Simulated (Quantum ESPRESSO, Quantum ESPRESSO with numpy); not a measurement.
```xyz
3
Lattice="1.884 1.088 3.855 -1.884 1.088 3.855 0.000 -2.176 3.855" Properties=species:S:1:pos:R:3 pbc="T T T" subject="CaC2: polar coupling, polarons and model mobilities" method="DFT LDA, scalar-relativistic, plane waves, PseudoDojo norm-conserving pseudopotentials" program="Quantum ESPRESSO 7.5 and Quantum ESPRESSO with numpy post-processing" settings_of_one_run="cutoff 82 Ry, 6×6×6 k-mesh, fixed occupations, acoustic sum rule “simple”, q direction (0, 0, 1)" notes="Two models stand side by side: the polaron model dresses the carrier and counts polar modes alone, while the relaxation-time model keeps the bare mass and adds acoustic and impurity scattering, so their mobilities need not agree. Hellwarth’s formula also reads low where kT is well under the phonon energy, by about 3kT/2ħω. These are closed-form models on parabolic, isotropic bands, good for trends. They leave out intervalley, optical deformation and piezoelectric scattering, so where polar coupling is weak the mobilities can be several times too high, for holes up to ten times. Semilocal functionals usually give gaps that are too small, and light masses that are too light along with them." electron_polaron="α = 2.1, binding 110 meV, Hellwarth mobility (polar modes) 15.3 cm²/Vs at 300 K" hole_polaron="α = 2.41, binding 126 meV, Hellwarth mobility (polar modes) 10.1 cm²/Vs at 300 K" electron_mobility_model_300_k_1e17_cm_minus3="34 cm²/Vs" hole_mobility_model_300_k_1e17_cm_minus3="25.1 cm²/Vs" froehlich_estimate_of_the_gap_shift="-228 meV, zero-point, weak-coupling estimate"
Ca    0.000    0.000    0.000
C     0.000    0.000    6.407
C     0.000    0.000    5.159
```

Measured cost of this study's runs, whether or not they are used above (LDA, CaC2, 3 atoms, cutoff 82 Ry), on shared hosts:

| program | run | k-mesh | dense mesh | hardware | runs | wall time |
| --- | --- | --- | --- | --- | --- | --- |
| Quantum ESPRESSO's pw.x | SCF | 6×6×6 | – | 4 MPI ranks of Arm Neoverse V1 | 2 | 12 to 15 s each |
| Quantum ESPRESSO's pw.x | cell relaxation | 6×6×6 | – | 4 MPI ranks of Arm Neoverse V1 | 1 | 1.7 min |
| Quantum ESPRESSO's pw.x | states at fixed density | 12×12×12 | 12×12×12 | 4 MPI ranks of Arm Neoverse V1 | 1 | 69 s |
| Quantum ESPRESSO's pw.x | bands at fixed density | – | – | 4 MPI ranks of Arm Neoverse V1 | 8 | 2.8 to 55 s each |
| Quantum ESPRESSO's pw.x | relaxation of atoms | 6×6×6 | – | 4 MPI ranks of Arm Neoverse V1 | 6 | 29 s to 2.1 min each |
| Quantum ESPRESSO's ph.x | phonons by linear response | 6×6×6 | – | 4 MPI ranks of Arm Neoverse V1 | 1 | 5.3 min |
| Quantum ESPRESSO's dynmat.x | zone-centre modes, IR and Raman | 6×6×6 | – | 1 thread of Arm Neoverse V1 | 3 | 0.46 to 0.47 s each |

Each time is that of one step. Some steps read the files of earlier runs, which need not all be listed here.

[Launcher and loader lines and one remark on files are left out of these logs.]

[Logs are printed without paths, hosts, clocks, repeated set-up lines and the standing remarks that a program may print on its own settings, such as how far it seeks lower states.]

[Hosts, paths, dates, database ids (printed as entryN), source tags and the programs' standing remarks are cut or masked in the printed files.]
